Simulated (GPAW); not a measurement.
## A GW chain in GPAW: ZnS2 (Pa-3)

How does a plane-wave GW calculation on ZnS2 (Pa-3) run from the first input to the gap?

Calculated with GPAW 26.7.0; LDA and many-body steps on it, plane waves.

### 1. The starting structure

Symmetry: Pa-3, No. 205, cubic system. The conventional cell has a = 5.945 Å, b = 5.945 Å, c = 5.945 Å, α = 90.00°, β = 90.00°, γ = 90.00°. Zn has 6 S at 2.52 Å nearest. S has 1 S at 2.06 Å and 3 Zn at 2.52 Å nearest. Farther neighbours and most contacts between anions are not listed.

As a file:

```cif
data_structure
_symmetry_space_group_name_H-M 'Pa-3'
_symmetry_Int_Tables_number 205
_cell_length_a 5.9454
_cell_length_b 5.9454
_cell_length_c 5.9454
_cell_angle_alpha 90.000
_cell_angle_beta 90.000
_cell_angle_gamma 90.000
_cell_volume 210.16
loop_
_atom_site_label
_atom_site_type_symbol
_atom_site_symmetry_multiplicity
_atom_site_Wyckoff_symbol
_atom_site_fract_x
_atom_site_fract_y
_atom_site_fract_z
_atom_site_occupancy
Zn1 Zn 4 a 0.50000 0.50000 0.00000 1
S1 S 8 c 0.10025 0.89975 0.39975 1
```

The cell and positions are those that the Materials Project relaxed with its own functionals (PBE, PBE+U or r2SCAN), kept fixed.

### 2. Ground state

This step: GPAW 26.7.0; DFT, LDA, plane waves, PAW.

The ground-state density comes first.

File run.py:

```python
import json
import numpy as np
from gpaw.mpi import world
from ase import Atoms
from gpaw import GPAW, PW, FermiDirac

atoms = Atoms(['Zn', 'Zn', 'Zn', 'Zn', 'S', 'S', 'S', 'S', 'S', 'S', 'S', 'S'],
    cell=[[5.9454304600, 0.0000000000, 0.0000000000],
      [0.0000000000, 5.9454304600, 0.0000000000],
      [0.0000000000, 0.0000000000, 5.9454304600]],
    scaled_positions=[[0.5000000000, 0.5000000000, 0.0000000000],
      [0.5000000000, 0.0000000000, 0.5000000000],
      [0.0000000000, 0.5000000000, 0.5000000000],
      [0.0000000000, 0.0000000000, 0.0000000000],
      [0.1002463900, 0.8997536100, 0.3997536100],
      [0.8997536100, 0.3997536100, 0.1002463900],
      [0.3997536100, 0.1002463900, 0.8997536100],
      [0.6002463900, 0.6002463900, 0.6002463900],
      [0.8997536100, 0.1002463900, 0.6002463900],
      [0.1002463900, 0.6002463900, 0.8997536100],
      [0.6002463900, 0.8997536100, 0.1002463900],
      [0.3997536100, 0.3997536100, 0.3997536100]],
    pbc=(True, True, True))
calc = GPAW(mode=PW(600),
    xc='LDA',
    kpts={'size': (4, 4, 4), 'gamma': True},
    occupations=FermiDirac(0.001),
    nbands=-12,
    convergence={'density': 1e-6, 'bands': -3},
    maxiter=100,
    txt='gs.txt')
atoms.calc = calc
res = {'energy': atoms.get_potential_energy()}
kpts = calc.get_ibz_k_points()
res['kpts'] = kpts
res['eigenvalues'] = [calc.get_eigenvalues(kpt=k) for k in range(len(kpts))]
res['n_electrons'] = calc.get_number_of_electrons()
calc.write('gs.gpw')

if world.rank == 0:
    with open('result.json', 'w') as f:
        json.dump(res, f, default=lambda x: x.tolist())
```

On the command line:

```console
> mpirun -n 8 gpaw python run.py
```

The program printed:

```text
__  _  _
 | _ |_)|_||  |
 |__||  | ||/\| - 26.7.0

Input parameters:
  mode=PW(ecut=600.0),
  convergence={'density': 1e-06, 'bands': -3},
  kpts=MonkhorstPack(size=(4, 4, 4), gamma=True),
  maxiter=100,
  nbands=-12,
  occupations=Occupations(name='fermi-dirac', width=0.001, fixmagmom=False),
  xc=XC(name='LDA')
  [... matrices ...]
Diagonalizing LCAO Hamiltonian
Converting LCAO to pw mode
     .--------------.
    /|              |
   / S              |
  /  |              |
 *   | S    S       |
 | Zn|S             |
 |   |         S    |
 |   .---Zn---S-----.
 |  /              /
 | /       Zn   S /
 |/              /
 Zn-------------*

Atoms  # Å, Bohr magnetons
|    | symbol |        x |        y |        z |    initial magnetic moments |
|  0 |     Zn | 2.972715 | 2.972715 | 0.000000 | ( 0.0000,  0.0000,  0.0000) |
|  1 |     Zn | 2.972715 | 0.000000 | 2.972715 | ( 0.0000,  0.0000,  0.0000) |
|  2 |     Zn | 0.000000 | 2.972715 | 2.972715 | ( 0.0000,  0.0000,  0.0000) |
|  3 |     Zn | 0.000000 | 0.000000 | 0.000000 | ( 0.0000,  0.0000,  0.0000) |
|  4 |      S | 0.596008 | 5.349423 | 2.376707 | ( 0.0000,  0.0000,  0.0000) |
|  5 |      S | 5.349423 | 2.376707 | 0.596008 | ( 0.0000,  0.0000,  0.0000) |
|  6 |      S | 2.376707 | 0.596008 | 5.349423 | ( 0.0000,  0.0000,  0.0000) |
|  7 |      S | 3.568723 | 3.568723 | 3.568723 | ( 0.0000,  0.0000,  0.0000) |
|  8 |      S | 5.349423 | 0.596008 | 3.568723 | ( 0.0000,  0.0000,  0.0000) |
|  9 |      S | 0.596008 | 3.568723 | 5.349423 | ( 0.0000,  0.0000,  0.0000) |
| 10 |      S | 3.568723 | 5.349423 | 0.596008 | ( 0.0000,  0.0000,  0.0000) |
| 11 |      S | 2.376707 | 2.376707 | 2.376707 | ( 0.0000,  0.0000,  0.0000) |

Unit cell  # Å
| periodic |        x |        y |        z |  lengths |    angles |
|      yes | 5.945430 | 0.000000 | 0.000000 | 5.945430 | 90.000000 |
|      yes | 0.000000 | 5.945430 | 0.000000 | 5.945430 | 90.000000 |
|      yes | 0.000000 | 0.000000 | 5.945430 | 5.945430 | 90.000000 |

Number of symmetries: 6
Symmetry operations  # r_c * U_cc + t_c -> r_c
|   | kind |            matrix            |
| 0 |  E   |  1, 0, 0,  0, 1, 0,  0, 0, 1 |
| 1 |  C3  |  0, 1, 0,  0, 0, 1,  1, 0, 0 |
| 2 |  C3  |  0, 0, 1,  1, 0, 0,  0, 1, 0 |
| 3 |  S6  |  0, 0,-1, -1, 0, 0,  0,-1, 0 |
| 4 |  S6  |  0,-1, 0,  0, 0,-1, -1, 0, 0 |
| 5 |  i   | -1, 0, 0,  0,-1, 0,  0, 0,-1 |

BZ-sampling:
  Number of BZ points: 64
  Number of IBZ points: 14

  Monkhorst-Pack size: [4, 4, 4]
  Monkhorst-Pack shift: [0.125, 0.125, 0.125]

K-points  # in reciprocal-cell coordinates
|     |                                coordinates |     weight |
|   0 | (  0.00000000,   0.00000000,   0.00000000) | 0.01562500 |
|   1 | (  0.25000000,   0.00000000,  -0.25000000) | 0.09375000 |
|   2 | (  0.25000000,   0.00000000,   0.00000000) | 0.09375000 |
|   3 | (  0.25000000,   0.25000000,  -0.25000000) | 0.09375000 |
|   4 | (  0.25000000,   0.25000000,   0.00000000) | 0.09375000 |
|   5 | (  0.25000000,   0.25000000,   0.25000000) | 0.03125000 |
|   6 | (  0.50000000,   0.00000000,   0.00000000) | 0.04687500 |
|   7 | (  0.50000000,   0.00000000,   0.25000000) | 0.09375000 |
|   8 | (  0.50000000,   0.25000000,  -0.25000000) | 0.09375000 |
|   9 | (  0.50000000,   0.25000000,   0.00000000) | 0.09375000 |
| ... |                                            |            |
|  13 | (  0.50000000,   0.50000000,   0.50000000) | 0.01562500 |

Plane wave coefficients: 7088
Cutoff: 600.0 eV

Spin-components: 1 (collinear spins)
Bands:           60
Projectors:      64
Spin-degeneracy: 2
Datatype:        complex128

  Storage: CPU
  Wave functions: 95_088_000 bytes (11_886_000 per core)
  Projectors: 50_713_600 bytes (6_339_200 per core)
  [... matrices ...]
Parallelization:
  kpt:    8
  domain: 1
  band:   1

Density:
  Valence electrons: 96.0
  Components: 1
  Grid points: [35 35 35]
  Charge: 0.0  # |e|

Potential:
  Grid points: [35 35 35]

species:
  Zn:
    name:    Zinc
    Z:       30.0
    valence: 12
    core:    18
    charge:  0.0  # [|e|]
    compensation charges:
      type: gauss
      rc: 0.37  # [Å]
      lmax: 2
    cutoffs:
      filter: 2.14  # [Å]
      core: 2.28  # [Å]
    projectors
    | kind |    occ | energy [eV] | rcut [Å] |
    |   4s |  2.000 |      -6.218 |    1.286 |
    |   4p |  0.000 |      -1.230 |    1.270 |
    |   3d | 10.000 |     -10.426 |    1.180 |
    |    s |        |      20.994 |    1.286 |
    |    p |        |      25.981 |    1.270 |
    |    d |        |      16.786 |    1.180 |

    Using partial waves for Zn as LCAO basis

  S:
    name:    Sulfur
    Z:       16.0
    valence: 6
    core:    10
    charge:  0.0  # [|e|]
    compensation charges:
      type: gauss
      rc: 0.24  # [Å]
      lmax: 2
    cutoffs:
      filter: 1.77  # [Å]
      core: 1.66  # [Å]
    projectors
    | kind |    occ | energy [eV] | rcut [Å] |
    |   3s |  2.000 |     -17.278 |    0.974 |
    |   3p |  4.000 |      -7.106 |    0.979 |
    |    s |        |       9.933 |    0.974 |
    |    p |        |      20.105 |    0.979 |
    |    d |        |       0.000 |    0.900 |

    Using partial waves for S as LCAO basis

Reference energy: -281748.278362  # eV

eigensolver:
  PPCG
  Converge bands: -3
  niter=2

density mixing:
  MSR1-Mixer
  Pratt-step length: 0.05
  Maximum mixing coefficient: 0.75
  Old densities: 10
  SVD Regularization: 0.005
  Good broyden scale: 1.0
  Trust region scale: 1.0
  Backstep threshold: 4.0
  History deletion threshold: 6.0
  Fourier metric: weight=20.0, sigma=0.015

occupation numbers:
  Fermi-Dirac:
    width: 0.0010  # eV

poisson solver:
  ecut: 4800.0  # eV

xc functional:
  name: None

Initialization done in: 2.101 s

convergence criteria:
- Maximum integral of absolute [dens]ity change: 1e-06 electrons / valence electron
- Maximum [total energy] change in last 3 cyles: 0.0005 eV / valence electron
- Maximum integral of absolute [eigenst]ate change: 4e-08 eV^2 / valence electron
maximum number of iterations: 100

SCF iterations
|iter     |     time |      energy | eigst |  dens |
|iter:   1|  |  -51.142300 | +1.69 |       |
|iter:   2|  |  -51.344108 | +0.89 | -1.19 |
|iter:   3|  |  -50.587471 | +0.27 | -1.22 |
|iter:   4|  |  -50.433747 | -0.40 | -1.61 |
|iter:   5|  |  -50.426460 | -0.75 | -2.03 |
|iter:   6|  |  -50.427609c| -1.17 | -2.68 |
|iter:   7|  |  -50.427738c| -1.39 | -3.30 |
|iter:   8|  |  -50.427754c| -1.48 | -3.86 |
|iter:   9|  |  -50.427758c| -1.68 | -4.31 |
|iter:  10|  |  -50.427758c| -1.91 | -4.93 |
|iter:  11|  |  -50.427758c| -1.97 | -5.32 |
|iter:  12|  |  -50.427758c| -2.10 | -5.72 |
|iter:  13|  |  -50.427758c| -2.27 | -6.25c|
|iter:  14|  |  -50.427758c| -2.42 | -6.64c|
|iter:  15|  |  -50.427758c| -2.61 | -7.12c|
|iter:  16|  |  -50.427758c| -2.75 | -7.72c|
|iter:  17|  |  -50.427758c| -2.93 | -8.04c|
|iter:  18|  |  -50.427758c| -3.12 | -8.58c|
|iter:  19|  |  -50.427758c| -3.34 | -8.91c|
|iter:  20|  |  -50.427758c| -3.51 | -9.41c|
|iter:  21|  |  -50.427758c| -3.70 | -9.39c|
|iter:  22|  |  -50.427758c| -3.77 | -9.58c|
|iter:  23|  |  -50.427758c| -3.88 | -9.93c|
|iter:  24|  |  -50.427758c| -4.10 |-10.25c|
|iter:  25|  |  -50.427758c| -4.24 |-10.30c|
|iter:  26|  |  -50.427758c| -4.45 |-10.21c|
|iter:  27|  |  -50.427758c| -4.52 |-10.49c|
|iter:  28|  |  -50.427758c| -4.89 |-10.65c|
|iter:  29|  |  -50.427758c| -4.87 |-10.71c|
|iter:  30|  |  -50.427758c| -5.09 |-10.56c|
|iter:  31|  |  -50.427758c| -5.22 |-10.51c|
|iter:  32|  |  -50.427758c| -5.51 |-10.35c|
|iter:  33|  |  -50.427758c| -5.52 |-10.50c|
[...]
|iter:  37|  |  -50.427758c| -6.52 |-10.29c|
|iter:  38|  |  -50.427758c| -6.95 |-10.24c|
|iter:  39|  |  -50.427758c| -7.12 |-10.22c|
|iter:  40|  |  -50.427758c| -7.13 |-10.32c|
|iter:  41|  |  -50.427758c| -7.35 |-10.47c|
|iter:  42|  |  -50.427758c| -7.67c|-10.44c|

Converged in 42 steps
SCF loop duration: 75.794 s (1.805 s/step)
Energy contributions relative to reference atoms: (reference = -281748.278362)
  [... matrices ...]
Energy contributions:
  Kinetic:          50.367739
  Coulomb:         -40.932858
  Zero:              0.565293
  External:          0.000000
  Xc:              -60.427933
  Entropy:          -0.000000
  Spinorbit:         0.000000
  ----------------------------
  Free energy:     -50.427758
  Extrapolated:    -50.427758

dipole moment: (-22.451429, -22.451429, -22.451429)  # |e|*Ang

Fermi level: 6.946
Eigenvalues  # (at kpt = [0.000, 0.000, 0.000])
| band index |      eig [eV] | occ [0-2] |
|          0 |       -10.060 |     2.000 |
|        ... |               |           |
|         40 |         2.557 |     2.000 |
|         41 |         2.557 |     2.000 |
|         42 |         2.557 |     2.000 |
|         43 |         5.420 |     2.000 |
|         44 |         5.420 |     2.000 |
|         45 |         5.420 |     2.000 |
|         46 |         6.141 |     2.000 |
|         47 |         6.141 |     2.000 |
|         48 |         7.781 |     0.000 |
[...]
|         52 |         8.914 |     0.000 |
|         53 |        10.774 |     0.000 |
|         54 |        10.774 |     0.000 |
|         55 |        10.774 |     0.000 |
|        ... |               |           |
|         59 |        12.542 |     0.000 |

Gap: 1.262 eV
Transition (v -> c):
  (s=0, k=0, n=47, [0.00, 0.00, 0.00]) -> (s=0, k=5, n=48, [0.25, 0.25, 0.25])
Direct/indirect transitions are different
Direct gap: 1.640 eV
Transition at: (s=0, k=0, n=47, [0.00, 0.00, 0.00])
# Writing to gs.gpw (mode='')
  [... matrices ...]
```

Wall time 80 s (8 MPI ranks of Arm Neoverse V1, shared host); peak memory 2.2 GiB; 11 min of CPU time.

Numbers from this step:

```yaml
total_energy: -50.4278 eV
gap: 1.262 eV
k_of_the_valence_top: 0, 0, 0
k_of_the_conduction_bottom: 0.25, 0.25, 0.25
least_direct_gap: 1.640 eV
```

The gap is indirect, with the least direct gap 0.38 eV higher.

### 3. Bands along the symmetry lines

Levels along a band path, at the cheap level, show where the edges lie and whether the meshes to come will hold them.

File run.py:

```python
import json
import numpy as np
from gpaw.mpi import world
from gpaw import GPAW

path = [[0.000000, 0.000000, 0.000000],
    [0.000000, 0.062500, 0.000000],
    [0.000000, 0.125000, 0.000000],
    [0.000000, 0.187500, 0.000000],
    [0.000000, 0.250000, 0.000000],
    [0.000000, 0.312500, 0.000000],
    [0.000000, 0.375000, 0.000000],
    [0.000000, 0.437500, 0.000000],
    [0.000000, 0.500000, 0.000000],
    [0.062500, 0.500000, 0.000000],
    [0.125000, 0.500000, 0.000000],
    [0.187500, 0.500000, 0.000000],
    [0.250000, 0.500000, 0.000000],
    [0.312500, 0.500000, 0.000000],
    [0.375000, 0.500000, 0.000000],
    [0.437500, 0.500000, 0.000000],
    [0.500000, 0.500000, 0.000000],
    [0.437500, 0.437500, 0.000000],
    [0.375000, 0.375000, 0.000000],
    [0.312500, 0.312500, 0.000000],
    [0.250000, 0.250000, 0.000000],
    [0.187500, 0.187500, 0.000000],
    [0.125000, 0.125000, 0.000000],
    [0.062500, 0.062500, 0.000000],
    [0.000000, 0.000000, 0.000000],
    [0.062500, 0.062500, 0.062500],
    [0.125000, 0.125000, 0.125000],
    [0.187500, 0.187500, 0.187500],
    [0.250000, 0.250000, 0.250000],
    [0.312500, 0.312500, 0.312500],
    [0.375000, 0.375000, 0.375000],
    [0.437500, 0.437500, 0.437500],
    [0.500000, 0.500000, 0.500000],
    [0.437500, 0.500000, 0.437500],
    [0.375000, 0.500000, 0.375000],
    [0.312500, 0.500000, 0.312500],
    [0.250000, 0.500000, 0.250000],
    [0.187500, 0.500000, 0.187500],
    [0.125000, 0.500000, 0.125000],
    [0.062500, 0.500000, 0.062500],
    [0.000000, 0.500000, 0.000000],
    [0.500000, 0.500000, 0.500000],
    [0.500000, 0.500000, 0.437500],
    [0.500000, 0.500000, 0.375000],
    [0.500000, 0.500000, 0.312500],
    [0.500000, 0.500000, 0.250000],
    [0.500000, 0.500000, 0.187500],
    [0.500000, 0.500000, 0.125000],
    [0.500000, 0.500000, 0.062500],
    [0.500000, 0.500000, 0.000000],
    [0.500000, 0.437500, 0.000000],
    [0.500000, 0.375000, 0.000000],
    [0.500000, 0.312500, 0.000000],
    [0.500000, 0.250000, 0.000000],
    [0.500000, 0.187500, 0.000000],
    [0.500000, 0.125000, 0.000000],
    [0.500000, 0.062500, 0.000000],
    [0.500000, 0.000000, 0.000000]]
calc = GPAW('gs.gpw').fixed_density(kpts=path,
    symmetry='off',
    nbands=58,
    convergence={'bands': 54},
    txt='bands.txt')
res = {}
kpts = calc.get_ibz_k_points()
res['kpts'] = kpts
res['eigenvalues'] = [calc.get_eigenvalues(kpt=k) for k in range(len(kpts))]
res['n_electrons'] = calc.get_number_of_electrons()

if world.rank == 0:
    with open('result.json', 'w') as f:
        json.dump(res, f, default=lambda x: x.tolist())
```

On the command line:

```console
> mpirun -n 8 gpaw python run.py
```

The program printed:

```text
Diagonalizing LCAO Hamiltonian
Converting LCAO to pw mode
convergence criteria:
- Maximum integral of absolute [eigenst]ate change: 4e-08 eV^2 / valence electron
maximum number of iterations: 100

SCF iterations
|iter     |     time |      energy | eigst |  dens |
|iter:   1|  |             | +1.54 |       |
|iter:   2|  |             | +0.58 |       |
|iter:   3|  |             | +0.14 |       |
[...]
|iter:  43|  |             | -7.23 |       |
|iter:  44|  |             | -7.35 |       |
|iter:  45|  |             | -7.41c|       |
SCF steps: 45
  __  _  _
 | _ |_)|_||  |
 |__||  | ||/\| - 26.7.0

Input parameters:
  mode=PW(ecut=600.0),
  convergence={'bands': 54},
  gpts=array([35, 35, 35]),
  kpts=KPoints(kpts=array([[0.    , 0.    , 0.    ],
         [0.    , 0.0625, 0.    ],
         [0.    , 0.125 , 0.    ],
         [0.    , 0.1875, 0.    ],
         [0.    , 0.25  , 0.    ],
         [0.    , 0.3125, 0.    ],
         [0.    , 0.375 , 0.    ],
[...]
[0.0625, 0.5   , 0.    ],
[...]
[0.1875, 0.5   , 0.    ],
[...]
[0.3125, 0.5   , 0.    ],
[...]
[0.4375, 0.5   , 0.    ],
[...]
[0.4375, 0.4375, 0.    ],
[...]
[0.3125, 0.3125, 0.    ],
[...]
[0.1875, 0.1875, 0.    ],
[...]
[0.0625, 0.0625, 0.    ],
[...]
[0.0625, 0.0625, 0.0625],
[...]
[0.1875, 0.1875, 0.1875],
[...]
[0.3125, 0.3125, 0.3125],
[...]
[0.4375, 0.4375, 0.4375],
[...]
[0.4375, 0.5   , 0.4375],
[...]
[0.3125, 0.5   , 0.3125],
[...]
[0.1875, 0.5   , 0.1875],
[...]
[0.0625, 0.5   , 0.0625],
[...]
[0.5   , 0.5   , 0.4375],
[...]
[0.5   , 0.5   , 0.3125],
[...]
[0.5   , 0.5   , 0.1875],
[...]
[0.5   , 0.5   , 0.0625],
[...]
[0.5   , 0.25  , 0.    ],
         [0.5   , 0.1875, 0.    ],
         [0.5   , 0.125 , 0.    ],
         [0.5   , 0.0625, 0.    ],
         [0.5   , 0.    , 0.    ]])),
  maxiter=100,
  nbands=58,
  occupations=Occupations(name='fermi-dirac', width=0.001, fixmagmom=False),
  parallel={},
  symmetry=Symmetry(point_group=False, time_reversal=False),
  xc=XC(name='LDA')
```

Elapsed: 4.1 min, on 8 MPI ranks; peak memory 2.7 GiB; 33 min of CPU time.

This step gave:

```yaml
gap: 1.262 eV
k_of_the_valence_top: 0, 0, 0
k_of_the_conduction_bottom: 0.25, 0.25, 0.25
least_direct_gap: 1.640 eV
```

The gap is 1.262 eV, as in the run before at this level.

Electronic bands along the path, in eV, zero at the top of the highest filled band:

```
    point  band 45  band 46  band 47  band 48  band 49  band 50  band 51  band 52
        Γ    -0.72    -0.72     0.00     0.00     1.64     2.14     2.77     2.77
  halfway    -0.98    -0.93    -0.52    -0.05     1.63     1.87     2.34     2.43
        X    -1.83    -1.83    -0.22    -0.22     1.81     1.81     1.87     1.87
  halfway    -1.81    -1.81    -0.87    -0.87     1.80     1.80     1.92     1.92
        M    -1.67    -1.67    -1.67    -1.67     1.67     1.67     1.67     1.67
  halfway    -1.05    -1.05    -0.83    -0.65     1.56     1.85     1.92     2.46
        Γ    -0.72    -0.72     0.00     0.00     1.64     2.14     2.77     2.77
  halfway    -1.27    -1.27    -0.96    -0.96     1.26     1.98     2.28     2.28
        R    -2.37    -2.37    -2.37    -2.37     1.84     1.84     1.84     1.84
  halfway    -1.68    -1.68    -1.18    -1.18     1.76     1.76     2.24     2.24
        X    -1.83    -1.83    -0.22    -0.22     1.81     1.81     1.87     1.87
jump to R    -2.37    -2.37    -2.37    -2.37     1.84     1.84     1.84     1.84
  halfway    -1.78    -1.78    -1.78    -1.78     2.04     2.04     2.04     2.04
        M    -1.67    -1.67    -1.67    -1.67     1.67     1.67     1.67     1.67
  halfway    -1.69    -1.69    -0.74    -0.74     1.66     1.66     1.92     1.92
       X1    -1.83    -1.83    -0.22    -0.22     1.81     1.81     1.87     1.87
```

### 4. Empty states on the mesh, 2×2×2 mesh, 717 bands

The sums over transitions need many empty states on a uniform mesh; this step solves for them.

File run.py:

```python
import json
import numpy as np
from gpaw.mpi import world
from gpaw import GPAW

calc = GPAW('gs.gpw').fixed_density(kpts={'size': (2, 2, 2), 'gamma': True},
    parallel={'domain': 1, 'band': 1},
    txt='nscf.txt')
calc.diagonalize_full_hamiltonian(nbands=717)
calc.write('full.gpw', mode='all')
res = {}
kpts = calc.get_ibz_k_points()
res['kpts'] = kpts
res['eigenvalues'] = [calc.get_eigenvalues(kpt=k) for k in range(len(kpts))]
res['n_electrons'] = calc.get_number_of_electrons()

if world.rank == 0:
    with open('result.json', 'w') as f:
        json.dump(res, f, default=lambda x: x.tolist())
```

On the command line:

```console
> mpirun -n 4 gpaw python run.py
```

The program printed:

```text
Diagonalizing LCAO Hamiltonian
Converting LCAO to pw mode
convergence criteria:
- Maximum integral of absolute [eigenst]ate change: 4e-08 eV^2 / valence electron
maximum number of iterations: 100

SCF iterations
|iter     |     time |      energy | eigst |  dens |
|iter:   1|  |             | +1.61 |       |
|iter:   2|  |             | +0.68 |       |
|iter:   3|  |             | +0.27 |       |
[...]
|iter:  48|  |             | -5.49 |       |
|iter:  49|  |             | -5.59 |       |
[... further lines of this kind ...]
|iter:  91|  |             | -7.58c|       |
SCF steps: 91
  __  _  _
 | _ |_)|_||  |
 |__||  | ||/\| - 26.7.0

Input parameters:
  mode=PW(ecut=600.0),
  convergence={'density': 1e-06, 'bands': -3},
  gpts=array([35, 35, 35]),
  kpts=MonkhorstPack(size=(2, 2, 2), gamma=True),
  maxiter=100,
  nbands=60,
  occupations=Occupations(name='fermi-dirac', width=0.001, fixmagmom=False),
  parallel={'domain': 1, 'band': 1},
  xc=XC(name='LDA')
Matrix size: 7075x7075
# Writing to full.gpw (mode='all')
  [... matrices ...]

timing:  # [seconds]
  Total: 315.735  # ━━━━━━━━━━━━━━━━━━━━━━━━━━━━━━━━━━━━━━━━━━━━━━━━━━━━━━━━━
```

Elapsed: 6.6 min, on 4 MPI ranks; peak memory 13 GiB; 26 min of CPU time.

Numbers from this step:

```yaml
gap: 1.640 eV
k_of_the_valence_top: 0, 0, 0
k_of_the_conduction_bottom: 0, 0, 0
least_direct_gap: 1.640 eV
k_points_computed: 4
lowest_point_of_the_top_converged_band_above_the_valence_top: 113.9342 eV
```

On this mesh the gap is 1.640 eV. The earlier step found 1.262 eV, so this mesh misses an edge.

(Continued in part 2 of 2.)

[Paths, hosts, dates, memory and timing lines, banners, echoed tables and standing remarks are left out of the program output.]

[Logs are printed without paths, hosts, clocks, repeated set-up lines and the standing remarks that a program may print on its own settings, such as how far it seeks lower states.]

[Runs of the session that timed out or met a known fault of the program may be left out.]

[Hosts, paths, dates, database ids (printed as entryN), source tags and the programs' standing remarks are cut or masked in the printed files.]
